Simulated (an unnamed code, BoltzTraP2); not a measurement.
# Band extrema and thermoelectric coefficients of AlN

Wanted: the gap, valleys, effective masses and constant-relaxation-time transport of AlN.

Calculated with the unnamed code; DFT LDA, scalar-relativistic, plane waves, PAW.

## 1. Set-up

Symmetry: Fm-3m, No. 225, cubic system. The conventional cell has a = 4.069 Å, b = 4.069 Å, c = 4.069 Å, α = 90.00°, β = 90.00°, γ = 90.00°. Nearest to Al lie 6 N at 2.03 Å. Nearest to N lie 6 Al at 2.03 Å. Farther neighbours and most contacts between anions are not listed.

Structure file:

```
Al N
1.0
     0.00000    2.03452    2.03452
     2.03452    0.00000    2.03452
     2.03452    2.03452    0.00000
Al N
1 1
Direct
  0.50000 0.50000 0.50000
  0.00000 0.00000 0.00000
```

## 2. A first look on a coarse mesh

A coarse mesh with broad smearing shows cheaply whether there is a gap and how far the cell is from rest. The later settings follow from it.

File input.yaml:

```yaml
crystal:
  lattice:
    - [0.0, 2.034518, 2.034518]
    - [2.034518, 0.0, 2.034518]
    - [2.034518, 2.034518, 0.0]
  atoms:
    - { symbol: Al, position: [0.5, 0.5, 0.5] }
    - { symbol: "N", position: [0.0, 0.0, 0.0] }
kpoints:
  mp_grid: { grid: [8, 8, 8] }
hamiltonian:
  xc: lda
scf:
  occupations: { method: gaussian, width: 0.1 }
output:
  forces: true
  stress: true
  eigenvalues: true
```

Command:

```
dft run input.yaml --threads 2 --pin off --max-ram 5120MiB --backend cpu --events-out ev --progress --plain --runs-dir out
```

Numbers of over 12 decimals in the logs are rounded to 6 here.

The log of the run:

```text
Engine: dft, aarch64-unknown-linux-gnu
Pseudopotentials: kind: paw
Pseudopotential: Al, paw, valence charge 3, recommended cutoff 420 eV (normal), Al.paw
Pseudopotential: N, paw, valence charge 5, recommended cutoff 420 eV (normal), N.paw
Functional definition: SPW92
  exchange = slater_x
  correlation = pw_c
Crystal: 2 atoms, lattice volume = 16.843 Å³
Basis set: ecut = 420 eV, 331 PW (Γ)
Bands: 8, of which v1, the nominal top of the filled ones, is band 4 counted from 1 (3 counted from 0)
Symmetry: 48 space group operations
Space group: Fm-3m (ITA 225), of the structure as read, at distance tolerance 2.6e-5 Å
k-points: 29 of 512
Non-local potential: Al, projectors of the file, l = 0: 2, l = 1: 2, l = 2: 1
Non-local potential: N, projectors of the file, l = 0: 2, l = 1: 2, l = 2: 1
PAW form: soft (Blöchl's): semilocal exchange-correlation on the pseudo side does not see the compensation charge
PAW frozen core: Al, regenerated for the run's functional, and the local potential with it (the file was generated under x = pbe(κ = 0.804, μ = 0.219515), c = pbe(β = 0.066725))
PAW frozen core: N, regenerated for the run's functional, and the local potential with it (the file was generated under x = pbe(κ = 0.804, μ = 0.219515), c = pbe(β = 0.066725))
PAW one-centre angular grid: Al, 110 points (default); XC on 64 Gauss nodes
PAW one-centre angular grid: N, 110 points (default); XC on 64 Gauss nodes
Initial density: superposition of atomic densities (neutral atoms: chi_scale 0, normalization atom), corrected by the library's trained network
Initial wavefunctions: pseudopotential atomic-orbital guess
Functional: x = slater, c = lda
SCF iter   1: F=—  HF=-889.642218 eV  |F-HF|=—  |Δ(HF+E_count)|=         —  Δρ=9.20e-3  dr2=1.46e-2  ethr=1.77e-3  ⟨swp⟩=4.4  Hψ=1581  notcnv=0
preconditioner: auto → none  [insulator: Δε(μ)=4.160 eV  Ē_g=16.353 eV  σ=0.100 eV  W_gap=1.00  n_scr=0 (ndim 8)  ℏωp=25.6 eV  f_vac=0.000  D(μ)=0.00/eV (n_scr^D=0)  ε∞_Penn≈3.4]
SCF iter   2: F=—  HF=-889.637748 eV  |F-HF|=—  |Δ(HF+E_count)|=   4.47e-3  Δρ=4.52e-3  dr2=1.60e-3  ethr=1.82e-4  ⟨swp⟩=2.2  Hψ=538  notcnv=0
SCF iter   3: F=—  HF=-889.637217 eV  |F-HF|=—  |Δ(HF+E_count)|=   5.30e-4  Δρ=1.60e-3  dr2=1.65e-4  ethr=1.99e-5  ⟨swp⟩=2.5  Hψ=337  notcnv=0
SCF iter   4: F=—  HF=-889.637141 eV  |F-HF|=—  |Δ(HF+E_count)|=   7.61e-5  Δρ=1.73e-4  dr2=1.60e-6  ethr=2.06e-6  ⟨swp⟩=1.9  Hψ=308  notcnv=0
SCF iter   5: F=—  HF=-889.637142 eV  |F-HF|=—  |Δ(HF+E_count)|=   6.12e-7  Δρ=9.99e-6  dr2=6.06e-9  ethr=2.00e-8  ⟨swp⟩=2.1  Hψ=350  notcnv=0
SCF iter   6: F=-889.637142 eV  HF=-889.637142 eV  |F-HF|=1.18e-11  |Δ(HF+E_count)|=  9.82e-10  Δρ=6.22e-7  dr2=3.45e-11  ethr=7.58e-11  ⟨swp⟩=2.6  Hψ=930  notcnv=0
SCF 1 converged in 6 iterations: F = -889.637142 eV  dr2 = 3.45e-11
  greatest PAW one-centre occupation: 0.777 electrons in one spin orbital (limit 2), on the N atom at site 1 (counted from 0), in its partial waves of l = 0
SCF converged after 6 iterations
Free energy (F): -889.637142 eV
Harris-Foulkes:  -889.637142 eV  (|F-HF|=1.18e-11)
Internal energy: -889.637142 eV  (E = F + TS)
E sigma→0 (E₀):  -889.637142 eV
Fermi energy:    12.813025 eV
--- Per-component energies (eV) ---
  E_band       = 35.303194
  E_kinetic    = 161.456769
  E_local      = -171.870472  (includes V_loc(G=0)·N_el)
  E_nonlocal   = 56.016676
  E_hartree    = 61.547192
  E_xc         = -101.779483
  E_vxc        = -109.224082  (∫ρ·V_xc dr)
  E_paw        = -561.471742  (= ΣΔE_a)
  E_vpaw       = -24.170233  (= ΣTr[D̂ρ^β])
  E_aug_tail   = 0.000092  (compensation charges beyond the density's cutoff)
  E_ewald      = -333.671934
  E_core_change = 0.135761  (= ΣΔE_core)
  E_smearing   = -0.000000  (= −TS)
  E_closure    = -0.000000  (closes the sum)
  Σ components = -889.637142   (vs F -889.637142, Δ=0.00e0)
--- Forces (eV/Å), atoms counted from 1 ---
  atom   1  Al     0.00000000    -0.00000000    -0.00000000
  atom   2  N     -0.00000000     0.00000000    -0.00000000
  max |Σ_I F_I| component: 2.05e-31 eV/Å
--- Stress (GPa, compression-positive) ---
      -10.972607       0.000000      -0.000000
        0.000000     -10.972607       0.000000
       -0.000000      -0.000000     -10.972607
  P = ⅓ Tr σ = -10.9726 GPa (-109.726 kbar)
--- Band table (eV; the first three rows and the last of 29) ---
  k-point 0: bands = ["-6.5595", "10.6675", "10.6675", "10.6675", "16.1478", "22.5792", "22.5792", "22.5792"]
  k-point 1: bands = ["-6.2428", "9.1911", "10.4869", "10.4869", "16.9956", "21.4592", "22.9812", "22.9812"]
  k-point 2: bands = ["-5.3401", "6.3891", "10.0945", "10.0945", "17.3763", "21.5244", "22.6685", "22.6685"]
  k-point 28: bands = ["-2.1624", "5.0525", "5.0525", "6.7736", "18.4075", "21.1694", "21.1694", "22.5483"]
```

Elapsed: 0.78 s, on 2 threads of Arm Neoverse V2, shared host; peak memory 0.23 GiB; 0.95 s of CPU time.

Numbers from this step:

```
free energy                         : -889.6371 eV
pressure                            : -10.97 GPa
energy per atom                     : -444.8186 eV
volume per atom                     : 8.421 Å³
VBM k                               : 0, 0, 0
CBM k                               : 0, -0.5, -0.5
gap on the ground-state mesh        : 4.291 eV
direct gap on the ground-state mesh : 5.480 eV
```

The cell starts stretched (-11.0 GPa), and the mesh shows a gap of 4.29 eV.

## 3. Rough relaxation

The start is far from rest, so a rough relaxation on the coarse mesh comes first.

Edit input.yaml of step 2 so:

```diff
@@ -18 +18,6 @@
   eigenvalues: true
+relax:
+  adjacent_minimum: "off"
+  f_tol: 0.05
+  max_steps: 80
+  cell: { stress_tol: 0.5 }
```

The log of the run:

```text
[...]
Crystal: 2 atoms, lattice volume = 16.843 Å³
Basis set: ecut = 420 eV, 331 PW (Γ)
Bands: 8, of which v1, the nominal top of the filled ones, is band 4 counted from 1 (3 counted from 0)
Symmetry: 48 space group operations
[...]
k-points: 29 of 512
[...]
SCF iter   1: F=—  HF=-889.642220 eV  |F-HF|=—  |Δ(HF+E_count)|=         —  Δρ=9.20e-3  dr2=1.46e-2  ethr=1.77e-3  ⟨swp⟩=4.5  Hψ=1583  notcnv=0
[...]
SCF iter   6: F=-889.637142 eV  HF=-889.637142 eV  |F-HF|=1.18e-11  |Δ(HF+E_count)|=  9.91e-10  Δρ=6.20e-7  dr2=3.36e-11  ethr=7.57e-11  ⟨swp⟩=2.5  Hψ=929  notcnv=0
SCF 1 converged in 6 iterations: F = -889.637142 eV  dr2 = 3.36e-11
[...]
relax step   1: F+E_penalty+E_count = -889.63714194 eV  Δ(F+E_penalty+E_count) = +0.000e0 eV  max|allowed force component| = 2.695e-30 eV/Å  Δτ_max = 0.0000 Å  P = -10.973 GPa  Ω = 16.843 Å³  (6 SCF iters, dr2 threshold 1.00e-7 eV, accepted)
Crystal: 2 atoms, lattice volume = 16.499 Å³
[...]
iter 1 solved again at ethr=4.35e-5 eV; its pass at ethr=3.10e-3 eV (dr2=3.48e-3 eV) is discarded
[...]
SCF iter   5: F=-889.656795 eV  HF=-889.656795 eV  |F-HF|=5.63e-11  |Δ(HF+E_count)|=   1.19e-8  Δρ=1.96e-6  dr2=2.92e-10  ethr=3.65e-10  ⟨swp⟩=2.0  Hψ=697  notcnv=0
SCF 2 converged in 5 iterations: F = -889.656795 eV  dr2 = 2.92e-10
[...]
relax step   2: F+E_penalty+E_count = -889.65679548 eV  Δ(F+E_penalty+E_count) = -1.965e-2 eV  max|allowed force component| = 5.752e-31 eV/Å  Δτ_max = 0.0000 Å  P = -5.839 GPa  Ω = 16.499 Å³  energy of the carried Pulay correction = +1.543e-3 eV  (5 SCF iters, dr2 threshold 2.00e-7 eV, accepted)
Crystal: 2 atoms, lattice volume = 16.125 Å³
[...]
SCF iter   5: F=-889.665026 eV  HF=-889.665026 eV  |F-HF|=6.79e-11  |Δ(HF+E_count)|=   2.04e-8  Δρ=2.23e-6  dr2=3.69e-10  ethr=4.90e-10  ⟨swp⟩=2.0  Hψ=711  notcnv=0
SCF 3 converged in 5 iterations: F = -889.665026 eV  dr2 = 3.69e-10
[...]
relax step   3: F+E_penalty+E_count = -889.66502581 eV  Δ(F+E_penalty+E_count) = -8.230e-3 eV  max|allowed force component| = 2.367e-30 eV/Å  Δτ_max = 0.0000 Å  P = +0.372 GPa  Ω = 16.125 Å³  energy of the carried Pulay correction = +3.260e-3 eV  (5 SCF iters, dr2 threshold 2.00e-7 eV, accepted)
[...]
SCF iter   4: F=-889.662321 eV  HF=-889.662321 eV  |F-HF|=7.91e-11  |Δ(HF+E_count)|=   1.63e-8  Δρ=3.06e-6  dr2=3.80e-10  ethr=2.50e-11  ⟨swp⟩=3.6  Hψ=1099  notcnv=0
SCF 4 converged in 4 iterations: F = -889.662321 eV  dr2 = 3.80e-10
relax step   4: F+E_penalty+E_count = -889.66232106 eV  Δ(F+E_penalty+E_count) = +2.705e-3 eV  max|allowed force component| = 2.958e-30 eV/Å  Δτ_max = 0.0000 Å  P = +0.110 GPa  Ω = 16.125 Å³  stress off target by 1.10e-1 GPa  SCF on the basis re-selected at this cell (its energy is not comparable with the rows above)  (4 SCF iters)
basis re-selected at this cell: Δ(F+E_penalty+E_count) = +2.705e-3 eV, ΔP = -0.263 GPa vs the last step (what re-selecting the basis moved, of the pressure what is left beyond the Pulay correction that the steps carried, after the strain that the cell walked since its last selection, with what the two solves' SCF thresholds leave and, on support functions, any second-order correction that the steps lacked; it is no m [...]
SCF converged after 4 iterations
Free energy (F): -889.662321 eV
[...]
Internal energy: -889.662321 eV  (E = F + TS)
E sigma→0 (E₀):  -889.662321 eV
Fermi energy:    13.644500 eV
[...]
--- Stress (GPa, compression-positive) ---
        0.109535      -0.000000      -0.000000
       -0.000000       0.109535      -0.000000
       -0.000000      -0.000000       0.109535
  P = ⅓ Tr σ = 0.1095 GPa (1.095 kbar)
--- Band table (eV; the first three rows and the last of 29) ---
[...]
--- Relaxed structure (3 steps of the walk, 3 accepted, 1 SCFs on fresh bases) ---
  F+E_penalty+E_count = -889.66232106 eV   max|allowed force component| = 2.958e-30 eV/Å   (the final SCF, on the basis selected at the relaxed cell)
  cell:  # Å, volume = 16.1254 Å³
    - [0, 2.005212, 2.005212]
    - [2.005212, 0, 2.005212]
    - [2.005212, 2.005212, 0]
  atoms:
    - { symbol: Al, position: [0.500000, 0.500000, 0.500000] }
    - { symbol: N, position: [0, 0, 0] }
```

Wall time 0.99 s (2 threads); peak memory 0.25 GiB; 1.7 s of CPU time.

Step by step:

| step | energy less that of the first step (eV) | largest force component (eV/Å) | pressure (GPa) | volume (Å³) |
| --- | --- | --- | --- | --- |
| 1 | 0.0000 | 0.0000 | -10.97 | 16.84 |
| 2 | -0.0197 | 0.0000 | -5.84 | 16.50 |
| 3 | -0.0279 | 0.0000 | 0.37 | 16.13 |
| 4* | -0.0252 | 0.0000 | 0.11 | 16.13 |

Relaxation steps marked * repeat the geometry before them on a plane-wave basis chosen anew for their cell, so energy and pressure can jump there.

The run keeps the 48 symmetry operations that it works with, so distortions that break them were not tested.

| conventional cell, symmetrised | before | after | change |
| --- | --- | --- | --- |
| a (Å) | 4.069 | 4.010 | -1.4 % |
| b (Å) | 4.069 | 4.010 | -1.4 % |
| c (Å) | 4.069 | 4.010 | -1.4 % |
| volume (Å³/atom) | 8.42 | 8.06 | -4.3 % |

The relaxed structure:

```xyz
2
Lattice="0.0000 2.0052 2.0052 2.0052 0.0000 2.0052 2.0052 2.0052 0.0000" Properties=species:S:1:pos:R:3 pbc="T T T"
Al    2.0052    2.0052    2.0052
N     0.0000    0.0000    0.0000
```

This step gave:

```yaml
free_energy: -889.6623 eV
pressure: 0.1095 GPa
energy_per_atom: -444.8312 eV
volume_per_atom: 8.063 Å³
gap_on_the_ground_state_mesh: 4.711 eV
direct_gap_on_the_ground_state_mesh: 6.110 eV
```

The relaxation ends with a pressure of 0.11 GPa.

## 4. Relaxation

Gaps and masses hang on the geometry, which is therefore relaxed at this level first.

File input.yaml:

```yaml
crystal:
  lattice:
    - [0.0, 2.005212299, 2.005212299]
    - [2.005212299, 0.0, 2.005212299]
    - [2.005212299, 2.005212299, 0.0]
  atoms:
    - { symbol: Al, position: [0.5, 0.5, 0.5] }
    - { symbol: "N", position: [0.0, 0.0, 0.0] }
kpoints:
  mp_grid: { grid: [10, 10, 10] }
hamiltonian:
  xc: lda
scf:
  occupations: { method: gaussian, width: 0.02 }
output:
  forces: true
  stress: true
  eigenvalues: true
relax:
  adjacent_minimum: "off"
  f_tol: 0.005
  max_steps: 80
  cell: { stress_tol: 0.05 }
```

The log of the run:

```text
[...]
Crystal: 2 atoms, lattice volume = 16.125 Å³
Basis set: ecut = 420 eV, 331 PW (Γ)
Bands: 8, of which v1, the nominal top of the filled ones, is band 4 counted from 1 (3 counted from 0)
Symmetry: 48 space group operations
[...]
k-points: 47 of 1000
[...]
-0.000000      -0.000000       0.005023
  P = ⅓ Tr σ = 0.0050 GPa (0.050 kbar)
--- Band table (eV; the first three rows and the last of 47) ---
[...]
--- Relaxed structure (3 steps of the walk, 3 accepted, 1 SCFs on fresh bases) ---
[...]
cell:  # Å, volume = 16.1315 Å³
    - [0, 2.005462, 2.005462]
    - [2.005462, 0, 2.005462]
    - [2.005462, 2.005462, 0]
  atoms:
    - { symbol: Al, position: [0.5, 0.5, 0.5] }
    - { symbol: N, position: [0, 0, 0] }
[key lines of the parts left out:]
SCF converged after 4 iterations
Free energy (F): -889.662728 eV
Fermi energy:    13.636966 eV
```

Wall time 1.1 s (2 threads); peak memory 0.26 GiB.

Little changed from the start: no atom moved by 0.005 Å and no cell edge by 0.1 %.

This step gave:

```
free energy                         : -889.6627 eV
pressure                            : 0.005023 GPa
energy per atom                     : -444.8314 eV
volume per atom                     : 8.066 Å³
gap on the ground-state mesh        : 4.708 eV
direct gap on the ground-state mesh : 6.104 eV
```

## 5. Tighter thresholds

The runs that follow take small differences, which need a base closer to rest than an ordinary relaxation gives.

input.yaml, the sections that differ from step 4:

```yaml
crystal:
  lattice:
    - [0.0, 2.0054623726, 2.0054623726]
    - [2.0054623726, 0.0, 2.0054623726]
    - [2.0054623726, 2.0054623726, 0.0]
  atoms:
    - { symbol: Al, position: [0.5, 0.5, 0.5] }
    - { symbol: "N", position: [0.0, 0.0, 0.0] }
scf:
  occupations: { method: fixed }
relax:
  adjacent_minimum: "off"
  f_tol: 0.001
  max_steps: 60
  cell: { stress_tol: 0.01 }
# kpoints, hamiltonian, output: as in step 4
```

The log of the run:

```text
[...]
Crystal: 2 atoms, lattice volume = 16.131 Å³
Basis set: ecut = 420 eV, 331 PW (Γ)
Bands: 8, of which v1, the nominal top of the filled ones, is band 4 counted from 1 (3 counted from 0)
Symmetry: 48 space group operations
[...]
k-points: 47 of 1000
[...]
P = ⅓ Tr σ = 0.0050 GPa (0.050 kbar)
--- Band table (eV; the first three rows and the last of 47) ---
[...]
--- Relaxed structure (1 steps of the walk, 1 accepted, 1 SCFs on fresh bases) ---
[...]
cell:  # Å, volume = 16.1315 Å³
    - [0.0, 2.0054623726, 2.0054623726]
    - [2.0054623726, 0.0, 2.0054623726]
    - [2.0054623726, 2.0054623726, 0.0]
  atoms:
    - { symbol: Al, position: [0.500000, 0.500000, 0.500000] }
    - { symbol: N, position: [0.0, 0.0, 0.0] }
[key lines of the parts left out:]
SCF converged after 4 iterations
Free energy (F): -889.662728 eV
Fermi energy:    11.283137 eV
```

The job ended after 0.65 s (2 threads; peak memory 0.25 GiB).

Little changed from the start: no atom moved by 0.005 Å and no cell edge by 0.1 %.

This step gave:

```yaml
pressure: 0.005022 GPa
```

## 6. Bands over the whole zone

A mesh of 24×24×24 points at fixed density shows where the extrema lie and feeds the interpolation.

input.yaml, the sections that differ from step 5:

```yaml
kpoints:
  mp_grid: { grid: [10, 10, 10] }
  band_path:
    path:
      - [[0.0, 0.0, 0.0], [0.5, 0.0, 0.5], [0.625, 0.25, 0.625]]
      - [[0.375, 0.375, 0.75], [0.0, 0.0, 0.0], [0.5, 0.5, 0.5], [0.5, 0.25, 0.75], [0.5, 0.0, 0.5]]
    npoints: 8
scf:
  occupations: { method: gaussian, width: 0.01 }
  n_extra_bands: 8
output:
  eigenvalues: true
  boltztrap: { nscf_kmesh: [24, 24, 24] }
checkpoint:
  read: start.run
  write: ck
  compress: false
  write_wavefunctions: false
  write_every: 100000
# crystal, hamiltonian: as in step 5
# relax: removed
```

The log of the run:

```text
[...]
Crystal: 2 atoms, lattice volume = 16.131 Å³
Basis set: ecut = 420 eV, 331 PW (Γ)
Bands: 12, of which v1, the nominal top of the filled ones, is band 4 counted from 1 (3 counted from 0)
Symmetry: 48 space group operations
[...]
k-points: 47 of 1000
[...]
SCF iter   6: F=-889.662728 eV  HF=-889.662728 eV  |F-HF|=2.27e-13  |Δ(HF+E_count)|=  2.27e-13  Δρ=6.13e-10  dr2=1.26e-17  ethr=1.00e-12  ⟨swp⟩=1.1  Hψ=1376  notcnv=0
SCF 1 converged in 6 iterations: F = -889.662728 eV  dr2 = 1.26e-17
[...]
NSCF: frozen V_eff on 50 k-points
[...]
SCF converged after 6 iterations
Free energy (F): -889.662728 eV
[...]
Internal energy: -889.662728 eV  (E = F + TS)
E sigma→0 (E₀):  -889.662728 eV
Fermi energy:    13.636966 eV
[...]
--- Band table (eV; the first three rows and the last of 47) ---
  k-point 0: bands = [-6.3356, 11.2831, 11.2831, 11.2831, 17.3876, 23.3281, 23.3281, 23.3281, ... 4 higher]
  k-point 1: bands = [-6.1237, 10.2768, 11.1547, 11.1547, 17.9732, 22.4723, 23.6406, 23.6406, ... 4 higher]
  k-point 2: bands = [-5.5060, 8.1125, 10.8426, 10.8426, 18.5037, 22.0899, 23.8828, 23.8828, ... 4 higher]
  k-point 46: bands = [-1.7095, 4.8338, 6.1266, 7.3731, 18.9769, 20.5416, 23.3189, 24.2655, ... 4 higher]
```

Run time: 1.5 s. Hardware: 2 threads; peak memory 0.26 GiB; 2.7 s of CPU time.

The electronic bands at the labelled points (eV, zero at the Fermi level of the run; v1 is the highest filled band, c1 the lowest empty one):

| point | v3 | v2 | v1 | c1 | c2 |
| --- | --- | --- | --- | --- | --- |
| Γ | -2.35 | -2.35 | -2.35 | 3.75 | 9.69 |
| halfway | -6.17 | -4.03 | -4.03 | 5.00 | 5.56 |
| X | -9.91 | -5.22 | -5.22 | 2.35 | 2.80 |
| halfway | -9.69 | -6.27 | -5.09 | 2.76 | 4.14 |
| U | -9.04 | -7.94 | -4.72 | 3.54 | 6.93 |
| jump to K | -9.04 | -7.94 | -4.72 | 3.54 | 6.93 |
| halfway | -7.01 | -5.08 | -2.98 | 6.43 | 7.58 |
| Γ | -2.35 | -2.35 | -2.35 | 3.75 | 9.69 |
| halfway | -6.73 | -2.97 | -2.97 | 4.74 | 8.88 |
| L | -10.85 | -3.48 | -3.48 | 3.94 | 8.68 |
| halfway | -9.95 | -6.14 | -4.40 | 6.20 | 6.25 |
| W | -8.21 | -8.21 | -6.36 | 5.84 | 8.38 |
| halfway | -9.47 | -6.38 | -5.84 | 3.82 | 4.72 |
| X | -9.91 | -5.22 | -5.22 | 2.35 | 2.80 |

The electronic bands as a text plot (rows in eV, shown from -10.4 to 8.4 only):

```
    8.0 |  ++                 ++   ++             ++     +
    7.2 |                 +     +++                 ++ ++  +
    6.4 |    +           +    +++                     +     +
    5.6 |    +++            ++   ++                  + +++++
    4.8 |  ++ ++        +          ++    ++++       +       ++
    4.1 |++     ++     +   +         ++++    +++++++         ++
    3.3 |         +++ + +++                                   +++
    2.5 |          +++++                                       ++
    1.7 |
    0.9 |
    0.2 |
   -0.6 |
   -1.4 |
   -2.2 |**                        ********
   -2.9 | ***                   ******  *  ****
   -3.7 |  *****            **** **      **    *******
   -4.5 |    *  **       ***       **               * *
   -5.3 |         *******       ***        *         * **     ***
   -6.1 |     **       *      **                      *  ******
   -6.8 |               *       *           *          *
   -7.6 |       **       ** **                          *  **
   -8.4 |         *        *****             **          ***
   -9.2 |          **   ***                    *       **   **
  -10.0 |            ***                             **       ***
         Γ           X  U|K            Γ         L        W     X
```

On this path the gap is indirect, 4.71 eV, with the valence top at Γ and the conduction bottom at X. The least direct gap is 6.11 eV.

(Part 1 of 2 ends here.)

[Launcher and loader lines and one remark on files are left out of these logs.]

[Logs are printed without paths, hosts, clocks, repeated set-up lines and the standing remarks that a program may print on its own settings, such as how far it seeks lower states.]

[Hosts, paths, dates, database ids (printed as entryN), source tags and the programs' standing remarks are cut or masked in the printed files.]
